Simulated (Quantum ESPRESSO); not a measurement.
# ZrC (Fm-3m): phonons by level of theory, part 2 of 2

How much do the vibrations of ZrC (Fm-3m) move from one level of theory to another?

Quantum ESPRESSO 7.5; DFT LDA, scalar-relativistic, plane waves, PseudoDojo norm-conserving pseudopotentials.

So far, highest optical zone-centre mode (no LO-TO term) (cm⁻¹): step 6 (zone-centre analysis) 448; step 10 (PBEsol PseudoDojo norm-conserving, cell volume +1.8 %) 441; step 15 (PBE PseudoDojo norm-conserving, cell volume +4.4 %) 418; step 21 (PBE D3(BJ) GBRV ultrasoft, cell volume +1.9 %, cutoff 45 Ry) 437.

The database entry behind the starting cell differs from later determinations by our own check (an axis about 0.7 % long against later determinations), so it need not match the best structure at ambient conditions.

## (22) Check by a frozen phonon, PBE+D3(BJ), GBRV ultrasoft

Input file frozen.in:

```
&CONTROL
  calculation = 'scf'
  prefix      = 'x'
  outdir      = './tmp'
  pseudo_dir  = './pseudo'
  tprnfor     = .true.
/
&SYSTEM
  ibrav           = 2
  celldm(1)       = 8.82899696
  nat             = 2
  ntyp            = 2
  ecutwfc         = 45.0
  ecutrho         = 270.0
  occupations     = 'smearing'
  smearing        = 'mv'
  degauss         = 0.02
  vdw_corr        = 'grimme-d3'
  dftd3_version   = 4
  dftd3_threebody = .false.
/
&ELECTRONS
  conv_thr         = 1.0d-11
  mixing_beta      = 0.7
  electron_maxstep = 100
/
ATOMIC_SPECIES
 Zr     91.2240  Zr.upf
 C      12.0110  C.upf
ATOMIC_POSITIONS crystal
 Zr     0.500422734   0.499577266   0.500422734
 C     -0.003210545   0.003210545  -0.003210545
K_POINTS automatic
 16 16 16 0 0 0
```

Run with:

```console
> OMP_NUM_THREADS=1 mpirun -n 4 pw.x -nk 4 -in frozen.in > frozen.out
```

The job ended after 25 s (4 MPI ranks of Arm Neoverse V1, shared host).

This step gave:

```yaml
frequency_from_the_forces: 437.2 cm⁻¹
frequency_from_linear_response: 437.4 cm⁻¹
```

The forces give 437.2 cm⁻¹ against 437.4 cm⁻¹ from linear response after the sum rule.

## (23) Relaxing the cell and atoms, Wu-Cohen GGA, GBRV ultrasoft

The potential files stay those of the level before; they were made for another functional, which input_dft overrides.

This step: DFT Wu-Cohen GGA, scalar-relativistic, plane waves, GBRV ultrasoft pseudopotentials (Quantum ESPRESSO 7.5).

Input file relax.in:

```
&CONTROL
  calculation   = 'vc-relax'
  prefix        = 'x'
  outdir        = './tmp'
  pseudo_dir    = './pseudo'
  tprnfor       = .true.
  tstress       = .true.
  forc_conv_thr = 2.0d-05
  etot_conv_thr = 1.0d-07
  nstep         = 40
/
&SYSTEM
  ibrav       = 2
  celldm(1)   = 8.77484623
  nat         = 2
  ntyp        = 2
  ecutwfc     = 54
  ecutrho     = 324.0
  input_dft   = 'wc'
  occupations = 'smearing'
  smearing    = 'mv'
  degauss     = 0.02
/
&ELECTRONS
  conv_thr         = 1.0d-11
  mixing_beta      = 0.7
  electron_maxstep = 100
/
&IONS
/
&CELL
  press_conv_thr = 0.2
/
ATOMIC_SPECIES
 Zr     91.2240  Zr.upf
 C      12.0110  C.upf
ATOMIC_POSITIONS crystal
 Zr     0.500000000   0.500000000   0.500000000
 C      0.000000000   0.000000000   0.000000000
K_POINTS automatic
 16 16 16 0 0 0
```

Run with:

```console
> OMP_NUM_THREADS=1 mpirun -n 4 pw.x -nk 4 -in relax.in > relax.out
```

Elapsed: 48 s, on 4 MPI ranks.

The steps of the relaxation:

| step | energy less that of the first step (eV) | largest force (eV/Å) | pressure (GPa) | volume (Å³) |
| --- | --- | --- | --- | --- |
| 1 | 0.0000 | 0.0000 | 5.41 | 25.03 |
| 2 | -0.0087 | 0.0000 | -1.24 | 25.73 |
| 3 | -0.0093 | 0.0000 | -0.04 | 25.59 |
| 4 | -0.0093 | 0.0000 | 0.00 | 25.59 |
| 5 | -0.0093 | 0.0000 | 0.00 | 25.59 |

```csv
"conventional cell, symmetrised",before,after,change
a (Å),4.643,4.678,+0.7 %
b (Å),4.643,4.678,+0.7 %
c (Å),4.643,4.678,+0.7 %
volume (Å³/atom),12.52,12.79,+2.2 %
```

The relaxed structure:

```
Zr C
1.0
    -2.33890    0.00000    2.33890
     0.00000    2.33890    2.33890
    -2.33890    2.33890    0.00000
Zr C
1 1
Direct
  0.50000 0.50000 0.50000
  0.00000 0.00000 0.00000
```

Numbers from this step:

```
volume per atom : 12.79 Å³
pressure        : 0 GPa
```

The volume changes by +2.2 % from the cell with which this run began.

## (24) Self-consistent run for the response, Wu-Cohen GGA, GBRV ultrasoft

Input file scf.in:

```
&CONTROL
  calculation = 'scf'
  prefix      = 'x'
  outdir      = './tmp'
  pseudo_dir  = './pseudo'
  tprnfor     = .true.
  tstress     = .true.
/
&SYSTEM
  ibrav       = 2
  celldm(1)   = 8.83975879
  nat         = 2
  ntyp        = 2
  ecutwfc     = 45.0
  ecutrho     = 270.0
  input_dft   = 'wc'
  occupations = 'smearing'
  smearing    = 'mv'
  degauss     = 0.02
/
&ELECTRONS
  conv_thr         = 1.0d-12
  mixing_beta      = 0.7
  electron_maxstep = 100
/
ATOMIC_SPECIES
 Zr     91.2240  Zr.upf
 C      12.0110  C.upf
ATOMIC_POSITIONS crystal
 Zr     0.500000000   0.500000000   0.500000000
 C      0.000000000   0.000000000   0.000000000
K_POINTS automatic
 16 16 16 0 0 0
```

Run with:

```console
> OMP_NUM_THREADS=1 mpirun -n 4 pw.x -nk 4 -in scf.in > scf.out
```

It took 15 s on 4 MPI ranks; 60 s of CPU time.

Numbers from this step:

- pressure: -0.059 GPa

## (25) Linear response at Γ, Wu-Cohen GGA, GBRV ultrasoft

It starts from a fresh copy of the ground state of step 24.

Input file ph.in:

```
phonons
&INPUTPH
  prefix       = 'x'
  outdir       = './tmp'
  fildyn       = 'g.dyn'
  tr2_ph       = 1.0d-18
  alpha_mix(1) = 0.4
  nmix_ph      = 8
/
0.000000000000 0.000000000000 0.000000000000
```

Run with:

```console
> OMP_NUM_THREADS=1 mpirun -n 4 ph.x -nk 4 -in ph.in > ph.out
```

Run time: 1.8 min. Hardware: 4 MPI ranks; 7.4 min of CPU time.

Read from the output:

```
largest acoustic frequency at the zone centre before the sum rule : 1.53 cm⁻¹
highest optical zone-centre mode (no LO-TO term)                  : 436.4 cm⁻¹
lowest optical zone-centre mode                                   : 436.4 cm⁻¹
```

The acoustic modes at Γ come out as far as 1.5 cm⁻¹ from zero, where they should vanish, a small numerical error.

## (26) Zone-centre analysis, Wu-Cohen GGA, GBRV ultrasoft

Input file dynmat.in:

```
&INPUT
  fildyn = 'g.dyn'
  asr    = 'simple'
  fileig = 'dynmat.eig'
/
```

Run with:

```console
> dynmat.x -in dynmat.in > dynmat.out
```

The job ended after 0.46 s (1 thread).

Unit eigenvectors of the mass-weighted matrix after the sum rule; no LO-TO term. Modes at Γ, with each element's share of the kinetic energy:

```
mode  frequency (cm⁻¹)  symmetry  Zr %  C %
   1               0.0  acoustic    88   12
   2               0.0  acoustic    88   12
   3               0.0  acoustic    88   12
   4             436.4       T1u    12   88
   5             436.4       T1u    12   88
   6             436.4       T1u    12   88
```

With Wu-Cohen GGA and GBRV ultrasoft the highest optical mode lies at 436 cm⁻¹, -2.7 % from the first level, in a cell 2.2 % larger.

## (27) A frozen mode, Wu-Cohen GGA, GBRV ultrasoft

Input file frozen.in:

```
&CONTROL
  calculation = 'scf'
  prefix      = 'x'
  outdir      = './tmp'
  pseudo_dir  = './pseudo'
  tprnfor     = .true.
/
&SYSTEM
  ibrav       = 2
  celldm(1)   = 8.83975879
  nat         = 2
  ntyp        = 2
  ecutwfc     = 45.0
  ecutrho     = 270.0
  input_dft   = 'wc'
  occupations = 'smearing'
  smearing    = 'mv'
  degauss     = 0.02
/
&ELECTRONS
  conv_thr         = 1.0d-11
  mixing_beta      = 0.7
  electron_maxstep = 100
/
ATOMIC_SPECIES
 Zr     91.2240  Zr.upf
 C      12.0110  C.upf
ATOMIC_POSITIONS crystal
 Zr     0.500422220   0.499577780   0.500422220
 C     -0.003206636   0.003206636  -0.003206636
K_POINTS automatic
 16 16 16 0 0 0
```

Run with:

```console
> OMP_NUM_THREADS=1 mpirun -n 4 pw.x -nk 4 -in frozen.in > frozen.out
```

The job ended after 28 s (4 MPI ranks).

Read from the output:

- frequency from the forces: 436.1 cm⁻¹
- frequency from linear response: 436.4 cm⁻¹

The forces give 436.1 cm⁻¹ against 436.4 cm⁻¹ from linear response after the sum rule.

## (28) Relaxation, vdW-DF-cx, GBRV ultrasoft

The potential files stay those of the level before; they were made for another functional, which input_dft overrides.

This step: DFT vdW-DF-cx, scalar-relativistic, plane waves, GBRV ultrasoft pseudopotentials (Quantum ESPRESSO 7.5).

Changes to relax.in since step 23:

```diff
@@ -18,3 +18,3 @@
   ecutrho     = 324.0
-  input_dft   = 'wc'
+  input_dft   = 'vdw-df-cx'
   occupations = 'smearing'
```

Run with:

```console
> OMP_NUM_THREADS=1 mpirun -n 4 pw.x -nk 4 -in relax.in > relax.out
```

Wall time 71 s (4 MPI ranks); 4.7 min of CPU time.

Step by step:

```
step  energy less that of the first step (eV)  largest force (eV/Å)  pressure (GPa)  volume (Å³)
   1                                   0.0000                0.0000            5.66        25.03
   2                                  -0.0096                0.0000           -1.28        25.76
   3                                  -0.0102                0.0000           -0.04        25.62
   4                                  -0.0102                0.0000            0.00        25.62
   5                                  -0.0102                0.0000            0.00        25.62
```

| conventional cell, symmetrised | before | after | change |
| --- | --- | --- | --- |
| a (Å) | 4.643 | 4.679 | +0.8 % |
| b (Å) | 4.643 | 4.679 | +0.8 % |
| c (Å) | 4.643 | 4.679 | +0.8 % |
| volume (Å³/atom) | 12.52 | 12.81 | +2.3 % |

The relaxed structure:

```
CELL_PARAMETERS angstrom
-2.33972 0.00000 2.33972
0.00000 2.33972 2.33972
-2.33972 2.33972 0.00000
ATOMIC_POSITIONS crystal
Zr 0.50000 0.50000 0.50000
C 0.00000 0.00000 0.00000
```

Read from the output:

```yaml
volume_per_atom: 12.81 Å³
pressure: 0 GPa
```

The volume changes by +2.3 % from the cell with which this run began.

## (29) Ground state, vdW-DF-cx, GBRV ultrasoft

Changes to scf.in since step 24:

```diff
@@ -10,3 +10,3 @@
   ibrav       = 2
-  celldm(1)   = 8.83975879
+  celldm(1)   = 8.84285969
   nat         = 2
@@ -15,3 +15,3 @@
   ecutrho     = 270.0
-  input_dft   = 'wc'
+  input_dft   = 'vdw-df-cx'
   occupations = 'smearing'
```

Run with:

```console
> OMP_NUM_THREADS=1 mpirun -n 4 pw.x -nk 4 -in scf.in > scf.out
```

Wall time 30 s (4 MPI ranks).

Read from the output:

```
pressure : -0.061 GPa
```

## (30) Linear response at Γ, vdW-DF-cx, GBRV ultrasoft

It starts from a fresh copy of the ground state of step 29.

ph.in is that of step 25.

Run with:

```console
> OMP_NUM_THREADS=1 mpirun -n 4 ph.x -nk 4 -in ph.in > ph.out
```

Run time: 2.4 min. Hardware: 4 MPI ranks.

Read from the output:

```
largest acoustic frequency at the zone centre before the sum rule : 8.72 cm⁻¹
highest optical zone-centre mode (no LO-TO term)                  : 438.5 cm⁻¹
lowest optical zone-centre mode                                   : 438.5 cm⁻¹
```

The acoustic modes at Γ come out as far as 8.7 cm⁻¹ from zero, where they should vanish, a small numerical error.

## (31) Zone-centre analysis, vdW-DF-cx, GBRV ultrasoft

dynmat.in is that of step 26.

Run with:

```console
> dynmat.x -in dynmat.in > dynmat.out
```

It took 0.47 s on 1 thread.

Read from the output:

- highest optical zone-centre mode (no LO-TO term): 438.1 cm⁻¹
- lowest optical zone-centre mode: 438.1 cm⁻¹

Unit eigenvectors of the mass-weighted matrix after the sum rule; no LO-TO term. Modes at Γ, with each element's share of the kinetic energy:

```csv
mode,frequency (cm⁻¹),symmetry,Zr %,C %
1,0.0,acoustic,88,12
2,0.0,acoustic,88,12
3,0.0,acoustic,88,12
4,438.1,T1u,12,88
5,438.1,T1u,12,88
6,438.1,T1u,12,88
```

With vdW-DF-cx and GBRV ultrasoft the highest optical mode lies at 438 cm⁻¹, -2.3 % from the first level, in a cell 2.3 % larger.

## (32) Check by a frozen phonon, vdW-DF-cx, GBRV ultrasoft

Changes to frozen.in since step 27:

```diff
@@ -9,3 +9,3 @@
   ibrav       = 2
-  celldm(1)   = 8.83975879
+  celldm(1)   = 8.84285969
   nat         = 2
@@ -14,3 +14,3 @@
   ecutrho     = 270.0
-  input_dft   = 'wc'
+  input_dft   = 'vdw-df-cx'
   occupations = 'smearing'
@@ -28,4 +28,4 @@
 ATOMIC_POSITIONS crystal
- Zr     0.500422220   0.499577780   0.500422220
- C     -0.003206636   0.003206636  -0.003206636
+ Zr     0.499577928   0.499577928   0.500422072
+ C      0.003205512   0.003205512  -0.003205512
 K_POINTS automatic
```

Run with:

```console
> OMP_NUM_THREADS=1 mpirun -n 4 pw.x -nk 4 -in frozen.in > frozen.out
```

The job ended after 40 s (4 MPI ranks).

Numbers from this step:

| Item | Value |
| --- | --- |
| frequency from the forces | 437.8 cm⁻¹ |
| frequency from linear response | 438.1 cm⁻¹ |

The forces give 437.8 cm⁻¹ against 438.1 cm⁻¹ from linear response after the sum rule and 438.5 cm⁻¹ before it.

## (33) Relaxation, LDA, JTH PAW

The potential files change with the level, under the same file names as before.

This step: DFT LDA, scalar-relativistic, plane waves, JTH PAW pseudopotentials (Quantum ESPRESSO 7.5).

Changes to relax.in since step 28:

```diff
@@ -16,5 +16,4 @@
   ntyp        = 2
-  ecutwfc     = 54
-  ecutrho     = 324.0
-  input_dft   = 'vdw-df-cx'
+  ecutwfc     = 60
+  ecutrho     = 300.0
   occupations = 'smearing'
```

Run with:

```console
> OMP_NUM_THREADS=1 mpirun -n 4 pw.x -nk 4 -in relax.in > relax.out
```

The job ended after 50 s (4 MPI ranks; 3.3 min of CPU time).

Little changed from the start: no atom moved by 0.005 Å and no cell edge by 0.1 %.

Read from the output:

```
volume per atom : 12.49 Å³
pressure        : 0 GPa
```

## (34) Self-consistent run for the response, LDA, JTH PAW

Changes to scf.in since step 29:

```diff
@@ -10,8 +10,7 @@
   ibrav       = 2
-  celldm(1)   = 8.84285969
+  celldm(1)   = 8.7690741
   nat         = 2
   ntyp        = 2
-  ecutwfc     = 45.0
-  ecutrho     = 270.0
-  input_dft   = 'vdw-df-cx'
+  ecutwfc     = 50.0
+  ecutrho     = 250.0
   occupations = 'smearing'
```

Run with:

```console
> OMP_NUM_THREADS=1 mpirun -n 4 pw.x -nk 4 -in scf.in > scf.out
```

Run time: 18 s. Hardware: 4 MPI ranks; 71 s of CPU time.

Numbers from this step:

```
pressure : -0.1030 GPa
```

## (35) Zone-centre response, LDA, JTH PAW

It starts from a fresh copy of the ground state of step 34.

ph.in is that of step 30.

Run with:

```console
> OMP_NUM_THREADS=1 mpirun -n 4 ph.x -nk 4 -in ph.in > ph.out
```

The job ended after 2 min (4 MPI ranks).

Numbers from this step:

| Quantity | Value |
| --- | --- |
| largest acoustic frequency at the zone centre before the sum rule | 2.94 cm⁻¹ |
| highest optical zone-centre mode (no LO-TO term) | 448.6 cm⁻¹ |
| lowest optical zone-centre mode | 448.6 cm⁻¹ |

The acoustic modes at Γ come out as far as 2.9 cm⁻¹ from zero, where they should vanish, a small numerical error.

## (36) Modes with the sum rule, LDA, JTH PAW

dynmat.in is that of step 31.

Run with:

```console
> dynmat.x -in dynmat.in > dynmat.out
```

The job ended after 0.46 s (1 thread).

Unit eigenvectors of the mass-weighted matrix after the sum rule; no LO-TO term. The modes at Γ (shares of kinetic energy by element, %):

| mode | frequency (cm⁻¹) | symmetry | Zr % | C % |
| --- | --- | --- | --- | --- |
| 1 | 0.0 | acoustic | 88 | 12 |
| 2 | 0.0 | acoustic | 88 | 12 |
| 3 | 0.0 | acoustic | 88 | 12 |
| 4 | 448.6 | T1u | 12 | 88 |
| 5 | 448.6 | T1u | 12 | 88 |
| 6 | 448.6 | T1u | 12 | 88 |

With LDA and JTH PAW the highest optical mode lies at 449 cm⁻¹, +0.0 % from the first level, in a cell 0.2 % smaller.

## (37) The ladder

Simple sum rule. Levels:

| functional | potentials | ecutwfc (Ry) | k mesh | volume (Å³/atom) | pressure (GPa) | gap (eV) | optical mode 1 (cm⁻¹) | optical mode 2 (cm⁻¹) | optical mode 3 (cm⁻¹) | mean ε∞ | CPU time (s) |
| --- | --- | --- | --- | --- | --- | --- | --- | --- | --- | --- | --- |
| LDA | PseudoDojo norm-conserving | 82 | 16x16x16 | 12.52 | -0.05 | 0 | 448.4 | 448.4 | 448.4 | – | 930.8 |
| PBEsol | PseudoDojo norm-conserving | 82 | 16x16x16 | 12.74 | -0.06 | 0 | 440.9 | 440.9 | 440.9 | – | 936.8 |
| PBE | PseudoDojo norm-conserving | 82 | 16x16x16 | 13.06 | -0.06 | 0 | 417.6 | 417.6 | 417.6 | – | 1171 |
| PBE+D3(BJ) | GBRV ultrasoft | 45 | 16x16x16 | 12.75 | -0.06 | 0 | 437.4 | 437.4 | 437.4 | – | 484.9 |
| Wu-Cohen GGA | GBRV ultrasoft | 45 | 16x16x16 | 12.79 | -0.06 | 0 | 436.4 | 436.4 | 436.4 | – | 501.6 |
| vdW-DF-cx | GBRV ultrasoft | 45 | 16x16x16 | 12.81 | -0.06 | 0 | 438.1 | 438.1 | 438.1 | – | 697.9 |
| LDA | JTH PAW | 50 | 16x16x16 | 12.49 | -0.1 | 0 | 448.6 | 448.6 | 448.6 | – | 559.5 |

## (38) Results

| Property | Result |
| --- | --- |
| space group after relaxation | Fm-3m |
| volume per atom | 12.5 Å³ |
| highest optical zone-centre mode (no LO-TO term) | 448.4 cm⁻¹ |
| imaginary optical modes at the zone centre, first level (no q mesh in this session) | none |
| highest listed optical mode, LDA with PseudoDojo NC | 448.4 cm⁻¹ |
| highest listed optical mode, PBEsol with PseudoDojo NC | 440.9 cm⁻¹ |
| highest listed optical mode, PBE with PseudoDojo NC | 417.6 cm⁻¹ |
| highest listed optical mode, PBE+D3(BJ) with GBRV ultrasoft | 437.4 cm⁻¹ |
| highest listed optical mode, Wu-Cohen GGA with GBRV ultrasoft | 436.4 cm⁻¹ |
| highest listed optical mode, vdW-DF-cx with GBRV ultrasoft | 438.1 cm⁻¹ |
| highest listed optical mode, LDA with JTH PAW | 448.6 cm⁻¹ |

**Reading.** Counted from their means, the levels span 4.5 % in volume and 7.1 % in the highest listed mode. At the LDA level the optical modes of ZrC (Fm-3m) at the zone centre lie at 448 cm⁻¹. These are harmonic frequencies at zero temperature: anharmonic shifts and linewidths and thermal expansion are left out. In a metal the frequencies hang on the k mesh and the smearing, most of all near Kohn anomalies.

[Host names and launcher messages were left out of these logs when they were recorded.]

[Logs are printed without paths, hosts, clocks, repeated set-up lines and the standing remarks that a program may print on its own settings, such as how far it seeks lower states.]

[Hosts, paths, dates, database ids (printed as entryN), source tags and the programs' standing remarks are cut or masked in the printed files.]
